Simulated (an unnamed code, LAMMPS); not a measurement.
**Gaps and forces of liquid (Li,Cs,Rb)F at 1200 K (138 atoms) up the ladder of functionals**

Aim: see how levels and forces of liquid (Li,Cs,Rb)F at 1200 K (138 atoms) change from semilocal to hybrid functionals, and at what cost.

Calculated with the unnamed code; Kohn-Sham DFT, PBE, PAW (set soft_1), plane waves.

This is a report of a sequence of runs, with most program output left out.

### Step 1. Set-up

The cell holds 138 atoms: 24 Li, 15 Cs, 30 Rb and 69 F. Its edges and angles: a = 15.404 Å, b = 15.404 Å, c = 15.404 Å, α = 90.0°, β = 90.0°, γ = 90.0°. 138 atoms (24 Li, 15 Cs, 30 Rb, 69 F) placed at random at 2.74 g/cm³, melted at 1800 K for 10 ps at fixed volume with the Lennard-Jones and Coulomb ion parameters for SPC/E (Joung and Cheatham, J. Phys. Chem. B 112, 9020 (2008)), full charges. Snapshot at the end of a hold of 20 ps at 1200 K and fixed volume.

Before any run, some limits are plain. The network of bonds at the start is that of the classical potential that made the cell, and needn't be the one that DFT or experiment would give. The ion parameters were fitted for water, not for melts, so the starting structure of this cell may lie well off the real melt's. Sampling is at Γ alone, for a cell whose shortest periodic width is 15 Å. The levels lack spin–orbit coupling, which is large for the heavy elements here.

### Step 2. The classical run that made the cell

A classical potential supplies the starting structure, since it reaches far longer times than DFT.

This step: classical MD, Lennard-Jones and Coulomb ion parameters for SPC/E (Joung and Cheatham, J. Phys. Chem. B 112, 9020 (2008)), full charges (LAMMPS 22 Jul 2025 - Update 4).

in.lmp reads:

```
# melt-quench of Li24Cs15Rb30F69
units metal
atom_style charge
boundary p p p
region box block 0 15.4036 0 15.4036 0 15.4036
create_box 4 box
mass 1 6.9400   # Li
mass 2 132.9055   # Cs
mass 3 85.4678   # Rb
mass 4 18.9984   # F
create_atoms 1 random 24 162438 NULL overlap 2.15 maxtry 2000
create_atoms 2 random 15 162445 NULL overlap 2.15 maxtry 2000
create_atoms 3 random 30 162452 NULL overlap 2.15 maxtry 2000
create_atoms 4 random 69 162459 NULL overlap 2.15 maxtry 2000
pair_style lj/cut/coul/long 9.0
pair_modify mix arithmetic tail yes
pair_coeff 1 1 0.014602 1.4094   # Li
pair_coeff 2 2 0.003897 3.6010   # Cs
pair_coeff 3 3 0.019302 3.0950   # Rb
pair_coeff 4 4 0.000321 4.0215   # F
set type 1 charge 1
set type 2 charge 1
set type 3 charge 1
set type 4 charge -1
kspace_style pppm 1.0e-4
neigh_modify delay 0 every 1 check yes
thermo_style custom step time temp pe press density
thermo_modify norm yes
timestep 0.002
thermo 100
min_style cg
minimize 1e-4 1e-4 200 2000
reset_timestep 0
velocity all create 1800 162439 mom yes dist gaussian
# [... 14 lines left out ...]
compute msd all msd com yes
thermo 2500
fix md all nvt temp 1200 1200 0.2
run 10000 post no
print "== T1200: mean square displacement over the hold $(c_msd[4]:%.2f) A^2"
unfix md
uncompute msd
write_dump all custom T1200.dump id type xs ys zs modify sort id
```

Command:

```bash
$ lmp -in in.lmp -log none -nocite
```

### Step 3. Plane-wave single point

This run is the reference for what follows, at a cutoff of 420 eV.

input.yaml reads:

```yaml
crystal:
  lattice:
    - [15.4036, 0.0, 0.0]
    - [0.0, 15.4036, 0.0]
    - [0.0, 0.0, 15.4036]
  atoms:
    - { symbol: Li, position: [0.7239, 0.14081, 0.86778] }
    - { symbol: Li, position: [0.74242, 0.42097, 0.03475] }
    - { symbol: Li, position: [0.59182, 0.46211, 0.85513] }
    - { symbol: Li, position: [0.38288, 0.32436, 0.3265] }
    - { symbol: Li, position: [0.79227, 0.31528, 0.61182] }
    - { symbol: Li, position: [0.41759, 0.67206, 0.88204] }
    - { symbol: Li, position: [0.14927, 0.15518, 0.85398] }
    - { symbol: Li, position: [0.38986, 0.20729, 0.13999] }
    - { symbol: Li, position: [0.84641, 0.78636, 0.43072] }
    - { symbol: Li, position: [0.11058, 0.70327, 0.43896] }
    - { symbol: Li, position: [0.83346, 0.95991, 0.09104] }
    - { symbol: Li, position: [0.36124, 0.32981, 0.89612] }
    - { symbol: Li, position: [0.39202, 0.94711, 0.14112] }
    - { symbol: Li, position: [0.75449, 0.85506, 0.68161] }
    - { symbol: Li, position: [0.98051, 0.47921, 0.13174] }
    - { symbol: Li, position: [0.7444, 0.01407, 0.29453] }
    - { symbol: Li, position: [0.98976, 0.85707, 0.02646] }
    - { symbol: Li, position: [0.81928, 0.78616, 0.90365] }
    - { symbol: Li, position: [0.25922, 0.64142, 0.31234] }
    - { symbol: Li, position: [0.93767, 0.63989, 0.48147] }
    - { symbol: Li, position: [0.81049, 0.96264, 0.8189] }
    - { symbol: Li, position: [0.76225, 0.38234, 0.82059] }
    - { symbol: Li, position: [0.3778, 0.83635, 0.94972] }
    - { symbol: Li, position: [0.9359, 0.17124, 0.4423] }
    - { symbol: Cs, position: [0.51662, 0.21618, 0.74556] }
    - { symbol: Cs, position: [0.49861, 0.71674, 0.08576] }
    - { symbol: Cs, position: [0.08455, 0.42073, 0.91041] }
    - { symbol: Cs, position: [0.90989, 0.19302, 0.70896] }
    - { symbol: Cs, position: [0.80162, 0.77557, 0.20972] }
    - { symbol: Cs, position: [0.65837, 0.64607, 0.90465] }
    - { symbol: Cs, position: [0.63873, 0.8927, 0.99248] }
    - { symbol: Cs, position: [0.2378, 0.74734, 0.10823] }
    [... 100 atom lines left out ...]
    - { symbol: F, position: [0.07445, 0.24622, 0.81167] }
    - { symbol: F, position: [0.23211, 0.65486, 0.44171] }
    - { symbol: F, position: [0.41305, 0.81903, 0.54892] }
    - { symbol: F, position: [0.05215, 0.57964, 0.44704] }
    - { symbol: F, position: [0.30937, 0.90574, 0.04406] }
    - { symbol: F, position: [0.64413, 0.06311, 0.8014] }
kpoints:
  mp_grid: { grid: [1, 1, 1] }
hamiltonian:
  xc: pbe
  pseudopotentials: { kind: paw, paw: { folder: soft_1 } }
scf:
  occupations: { method: fixed }
output:
  forces: true
  stress: true
  populations: true
  dos:
    method: { smearing: { sigma: 0.08 } }
    de: 0.1
    projected: { site_lists: { Cs: [Cs], F: [F], Li: [Li], Rb: [Rb] } }
  eigenvalues: true
  write_density: true
  write_potential: true
  volumetric_format: npy
```

Command:

```bash
$ dft run input.yaml --threads 32 --pin off --max-ram 143360MiB --backend cuda --events-out ev --progress --plain --runs-dir out
```

Wall time 3.5 s (1 × NVIDIA GB200 with 32 threads of Arm Neoverse V2, shared host); peak memory 1.8 GiB; 11 s of CPU time.

That memory is the host's; the program planned up to 8.1 GiB on the GPU. Forces of this run were stored rounded, and per-atom blocks of the log weren't kept.

The program notes that the exchange-correlation potential is rough where the density is thin.

Numbers from this run:

| Property | Result |
| --- | --- |
| free energy | -243930.8455 eV |
| free energy per atom | -1767.6148 eV/atom |
| SCF cycles | 19 |
| pressure | -2.056 GPa |
| r.m.s. force component | 0.3826 eV/Å |
| longest force | 1.548 eV/Å |
| Fermi energy | 0.9551 eV |
| gap (highest filled to lowest empty level) | 3.314 eV |
| spilling of the projection | 0.0062 |

The r.m.s. force component of 0.38 eV/Å and the pressure of -2.1 GPa set the scale for the differences below.

### Step 4. Functional HSE06

HSE06 mixes in a quarter of exact exchange at short range, which counters self-interaction, at a higher cost.

This step: Kohn-Sham DFT, HSE06, PAW (set soft_1), plane waves (unnamed code).

input.yaml, as its differences from that of step 3:

```diff
@@ -10,3 +10,3 @@
 hamiltonian:
-  xc: pbe
+  xc: hse06
   pseudopotentials: { kind: paw, paw: { folder: soft_1 } }
@@ -23,4 +23 @@
   eigenvalues: true
-  write_density: true
-  write_potential: true
-  volumetric_format: npy
```

Run time: 42 s. Hardware: 1 × NVIDIA GB200 with 32 threads; peak memory 14 GiB; 9.7 min of CPU time.

That memory is the host's.

The program notes that the exchange threshold is loose for the stress and the SCF threshold is loose for the stress.

Forces differ from the reference by 32 meV/Å r.m.s., 8.4 % of their size; the pressure by -0.51 GPa and the gap by +1.7 eV.

Read from the output:

```
free energy                                      : -244064.9602 eV
free energy per atom                             : -1768.5867 eV/atom
SCF cycles                                       : 30
pressure                                         : -2.563 GPa
r.m.s. force component                           : 0.4 eV/Å
longest force                                    : 1.626 eV/Å
Fermi energy                                     : -0.4933 eV
gap (highest filled to lowest empty level) : 5.046 eV
spilling of the projection                       : 0.00537
```

Length of the force by element and coordination:

```csv
element,coordination,atoms,mean length of the force (eV/Å),spread,least,most
Cs,all,15,0.553,0.338,0.106,1.25
Cs,3,1,0.591,0,0.591,0.591
Cs,4,6,0.526,0.362,0.216,1.25
Cs,5,6,0.681,0.319,0.106,1.14
Cs,6,2,0.234,0.0553,0.179,0.289
F,all,69,0.642,0.294,0.108,1.63
F,2,1,0.627,0,0.627,0.627
F,3,7,0.816,0.330,0.342,1.41
F,4,25,0.576,0.296,0.108,1.63
F,5,28,0.615,0.263,0.164,1.24
F,6,8,0.795,0.257,0.388,1.20
Li,all,24,0.727,0.254,0.224,1.16
Li,3,11,0.695,0.269,0.224,1.05
Li,4,13,0.754,0.236,0.323,1.16
Rb,all,30,0.555,0.264,0.089,1.27
Rb,4,7,0.744,0.270,0.335,1.27
Rb,5,12,0.545,0.240,0.166,1.11
Rb,6,9,0.396,0.196,0.089,0.823
Rb,7,1,0.798,0,0.798,0.798
Rb,8,1,0.559,0,0.559,0.559
```

Löwdin charges by element and coordination (they lack the spilled electrons, 0.037 e an atom on average):

```csv
element,coordination,atoms,mean charge (e),spread,least,most
Cs,all,15,0.941,0.0078,0.931,0.958
Cs,3,1,0.942,0,0.942,0.942
Cs,4,6,0.944,0.0103,0.931,0.958
Cs,5,6,0.939,0.004,0.931,0.945
Cs,6,2,0.936,0.0044,0.932,0.940
F,all,69,-0.803,0.0106,-0.828,-0.780
F,2,1,-0.808,0,-0.808,-0.808
F,3,7,-0.810,0.0132,-0.828,-0.788
F,4,25,-0.803,0.0091,-0.825,-0.786
F,5,28,-0.800,0.0109,-0.823,-0.780
F,6,8,-0.801,0.008,-0.815,-0.790
Li,all,24,0.807,0.0102,0.785,0.827
Li,3,11,0.813,0.0078,0.803,0.827
Li,4,13,0.802,0.0092,0.785,0.814
Rb,all,30,0.901,0.0069,0.887,0.914
Rb,4,7,0.905,0.0061,0.892,0.914
Rb,5,12,0.901,0.006,0.889,0.912
Rb,6,9,0.900,0.0075,0.887,0.911
Rb,7,1,0.892,0,0.892,0.892
Rb,8,1,0.896,0,0.896,0.896
```

Density of states as counts of states in windows of 1 eV (from the Fermi level), total and some projections:

```csv
from (eV),to (eV),total,F p,Cs p
-18,-11,0.0,0.0,0.0
-11,-10,8.8,0.1,0.0
-10,-9,116.7,1.2,0.2
-9,-8,54.4,0.8,0.1
-8,-7,10.4,0.2,10.0
-7,-6,65.6,2.8,61.9
-6,-5,14.0,0.7,13.0
-5,-4,0.0,0.0,0.0
-4,-3,4.4,4.1,0.0
-3,-2,115.7,110.3,1.2
-2,-1,193.5,186.3,1.8
-1,0,98.2,94.9,0.8
0,1,2.2,2.2,0.0
1,4,0.0,0.0,0.0
4,5,0.2,0.0,0.0
```

The curve was stored every 0.100 eV, coarse against its broadening of 0.08 eV, so these counts are rough.

With fixed occupations the program's Fermi level is the highest filled level; weight inside the gap is the broadening of levels at its edges.

Between -26 and -18 eV lie 183 more states.

The stored curve holds about 867 of the 960 electrons; the rest, give or take the few that broadening carries across the Fermi level, lie in deeper levels below its range.

Not all projections were asked for or kept, so they needn't add up to the total.

The levels nearest the highest filled one (over half full), pooled over k-points and spins:

```csv
level less the highest filled one (eV),occupation
-0.305,2
-0.295,2
-0.246,2
-0.167,2
-0.0343,2
0,2
5.05,0
5.51,0
5.70,0
5.92,0
5.99,0
6.11,0
```

### Step 5. Functional r2SCAN (500 eV)

The meta-GGA r2SCAN uses the kinetic energy density as well as the density and its gradient. Besides, the cutoff goes from 420 to 500 eV.

This step: Kohn-Sham DFT, r2SCAN, PAW (set soft_1), plane waves (unnamed code).

input.yaml, as its differences from that of step 4:

```diff
@@ -10,3 +10,3 @@
 hamiltonian:
-  xc: hse06
+  xc: r2scan
   pseudopotentials: { kind: paw, paw: { folder: soft_1 } }
```

The job ended after 5 s (1 × NVIDIA GB200 with 32 threads; peak memory 2.4 GiB).

That memory is the host's; the program planned up to 10.1 GiB on the GPU.

Forces differ from the reference by 29 meV/Å r.m.s., 7.5 % of their size; the pressure by -0.89 GPa and the gap by +0.68 eV.

### Step 6. Functional LDA

LDA has no gradient correction and tends to overbind. Besides, the PAW files stay those made for the reference's functional, with frozen core and local potential made anew for this one.

This step: Kohn-Sham DFT, LDA, PAW (set soft_1), plane waves (unnamed code).

input.yaml, as its differences from that of step 5:

```diff
@@ -10,4 +10,4 @@
 hamiltonian:
-  xc: r2scan
-  pseudopotentials: { kind: paw, paw: { folder: soft_1 } }
+  xc: lda
+  pseudopotentials: { kind: paw, paw: { folder: soft_1 }, xc_functional: pbe }
 scf:
```

The job ended after 3.1 s (1 × NVIDIA GB200 with 32 threads; peak memory 1.7 GiB).

That memory is the host's; the program planned up to 8.2 GiB on the GPU.

Keys that differ from the reference: hamiltonian.pseudopotentials.xc_functional = "pbe" and hamiltonian.xc = "lda".

Forces differ from the reference by 97 meV/Å r.m.s., 25 % of their size; the pressure by -2.4 GPa and the gap by -0.15 eV.

### Step 7. Functional HSE06, support functions

HSE06 mixes in a quarter of exact exchange at short range, which counters self-interaction, at a higher cost. Besides, the program derives a nominal cutoff of 580 eV for this run, against the reference's 420 and the basis becomes support functions.

This step: Kohn-Sham DFT, HSE06, PAW (set soft_1), localised support functions (medium) (unnamed code).

input.yaml, the sections that differ from step 6:

```yaml
hamiltonian:
  xc: hse06
  pseudopotentials: { kind: paw, paw: { folder: soft_1 } }
scf:
  occupations: { method: fixed }
  eigensolver: { kind: { support_functions: { accuracy: medium } } }
  mixing: { beta: 0.4 }
  max_iter: 150
output:
  forces: true
  stress: true
  populations: true
  dos:
    method: { smearing: { sigma: 0.08 } }
    de: 0.1
    projected: { site_lists: { Cs: [Cs], F: [F], Li: [Li], Rb: [Rb] } }
# crystal, kpoints: as in step 6
```

The job ended after 30 s (1 × NVIDIA GB200 with 32 threads; peak memory 3.7 GiB).

That memory is the host's.

The program notes that the band table was not solved further than the SCF left it and it switched symmetry off.

Keys that differ from the reference: hamiltonian.xc = "hse06", support_functions.accuracy = "medium", scf.max_iter = 150 and scf.mixing.beta = 0.4.

Forces differ from the reference by 32 meV/Å r.m.s., 8.5 % of their size; the pressure by -0.51 GPa and the gap by +1.7 eV. Against plane waves with the same functional the forces differ by 0.55 meV/Å r.m.s.

### Step 8. Functional PBE0

PBE0 mixes in a quarter of exact exchange at all ranges.

This step: Kohn-Sham DFT, PBE0, PAW (set soft_1), plane waves (unnamed code).

input.yaml, the sections that differ from step 7:

```yaml
hamiltonian:
  xc: pbe0
  pseudopotentials: { kind: paw, paw: { folder: soft_1 } }
scf:
  occupations: { method: fixed }
output:
  forces: true
  stress: true
  populations: true
  dos:
    method: { smearing: { sigma: 0.08 } }
    de: 0.1
    projected: { site_lists: { Cs: [Cs], F: [F], Li: [Li], Rb: [Rb] } }
  eigenvalues: true
# crystal, kpoints: as in step 7
```

The job ended after 42 s (1 × NVIDIA GB200 with 32 threads; peak memory 14 GiB).

That memory is the host's.

Forces differ from the reference by 33 meV/Å r.m.s., 8.5 % of their size; the pressure by -0.53 GPa and the gap by +2.5 eV.

### Step 9. Functional PBEsol

PBEsol restores the gradient expansion of exchange for slowly varying densities and usually gives shorter bonds in solids than PBE. Besides, the PAW files stay those made for the reference's functional, with frozen core and local potential made anew for this one.

This step: Kohn-Sham DFT, PBEsol, PAW (set soft_1), plane waves (unnamed code).

input.yaml, as its differences from that of step 8:

```diff
@@ -10,4 +10,4 @@
 hamiltonian:
-  xc: pbe0
-  pseudopotentials: { kind: paw, paw: { folder: soft_1 } }
+  xc: pbesol
+  pseudopotentials: { kind: paw, paw: { folder: soft_1 }, xc_functional: pbe }
 scf:
```

Run time: 4.1 s. Hardware: 1 × NVIDIA GB200 with 32 threads; peak memory 1.7 GiB.

That memory is the host's; the program planned up to 8.1 GiB on the GPU.

Keys that differ from the reference: hamiltonian.pseudopotentials.xc_functional = "pbe" and hamiltonian.xc = "pbesol".

Forces differ from the reference by 51 meV/Å r.m.s., 13 % of their size; the pressure by -0.95 GPa and the gap by +0.040 eV.

### Step 10. Functional B3LYP

B3LYP mixes in a fifth of exact exchange at all ranges, with LYP correlation.

This step: Kohn-Sham DFT, B3LYP, PAW (set soft_1), plane waves (unnamed code).

input.yaml, as its differences from that of step 9:

```diff
@@ -10,4 +10,4 @@
 hamiltonian:
-  xc: pbesol
-  pseudopotentials: { kind: paw, paw: { folder: soft_1 }, xc_functional: pbe }
+  xc: b3lyp
+  pseudopotentials: { kind: paw, paw: { folder: soft_1 } }
 scf:
```

Wall time 40 s (1 × NVIDIA GB200 with 32 threads); peak memory 15 GiB; 9.5 min of CPU time.

That memory is the host's.

Forces differ from the reference by 38 meV/Å r.m.s., 10 % of their size; the pressure by -0.13 GPa and the gap by +2.0 eV.

### Step 11. Changed: crystal.symmetry.detect = false

Changed here: crystal.symmetry.detect = false.

This step: Kohn-Sham DFT, PBE, PAW (set soft_1), plane waves (unnamed code).

input.yaml, as its differences from that of step 10:

```diff
@@ -7,2 +7,3 @@
     [... the 138 atom lines of step 3 ...]
+  symmetry: { detect: false }
 kpoints:
@@ -10,3 +11,3 @@
 hamiltonian:
-  xc: b3lyp
+  xc: pbe
   pseudopotentials: { kind: paw, paw: { folder: soft_1 } }
@@ -17,3 +18,3 @@
   stress: true
-  populations: true
+  populations: intrinsic
   dos:
```

Elapsed: 3.9 s, on 1 × NVIDIA GB200 with 32 threads; peak memory 1.7 GiB.

That memory is the host's; the program planned up to 8.1 GiB on the GPU.

Forces differ from the reference by 0 meV/Å r.m.s., 0 % of their size.

### Step 12. All settings compared

Differences are against the plane-wave reference (Kohn-Sham DFT, PBE, PAW (set soft_1), plane waves), whose r.m.s. force component is 0.383 eV/Å. Times are for 1 × NVIDIA GB200 with 32 threads of Arm Neoverse V2, shared host. The reference's time includes grids, which some other runs skip.

```csv
run,"Δ force, r.m.s. (meV/Å)",share of r.m.s. force (%),Δ pressure (GPa),Δ gap (eV),cycles,time,host memory (GiB)
reference,-,-,-,-,19,3.5 s,1.8
functional HSE06,32.0,8.37,-0.507,1.73,30,42 s,14
functional r2SCAN (500 eV),28.6,7.48,-0.893,0.684,16,5 s,2.4
functional LDA,96.6,25.2,-2.41,-0.148,19,3.1 s,1.7
"functional HSE06, support functions",32.3,8.45,-0.513,1.73,26,30 s,3.7
functional PBE0,32.6,8.51,-0.528,2.50,28,42 s,14
functional PBEsol,51.2,13.4,-0.948,0.0403,19,4.1 s,1.7
functional B3LYP,38.5,10.1,-0.126,2.04,26,40 s,15
crystal.symmetry.detect = false,0,0,0,0,19,3.9 s,1.7
```

(Part 1 of 2 ends here.)

[Logs are printed without paths, hosts, clocks, repeated set-up lines and the standing remarks that a program may print on its own settings, such as how far it seeks lower states.]

[Hosts, paths, dates, database ids (printed as entryN), source tags and the programs' standing remarks are cut or masked in the printed files.]
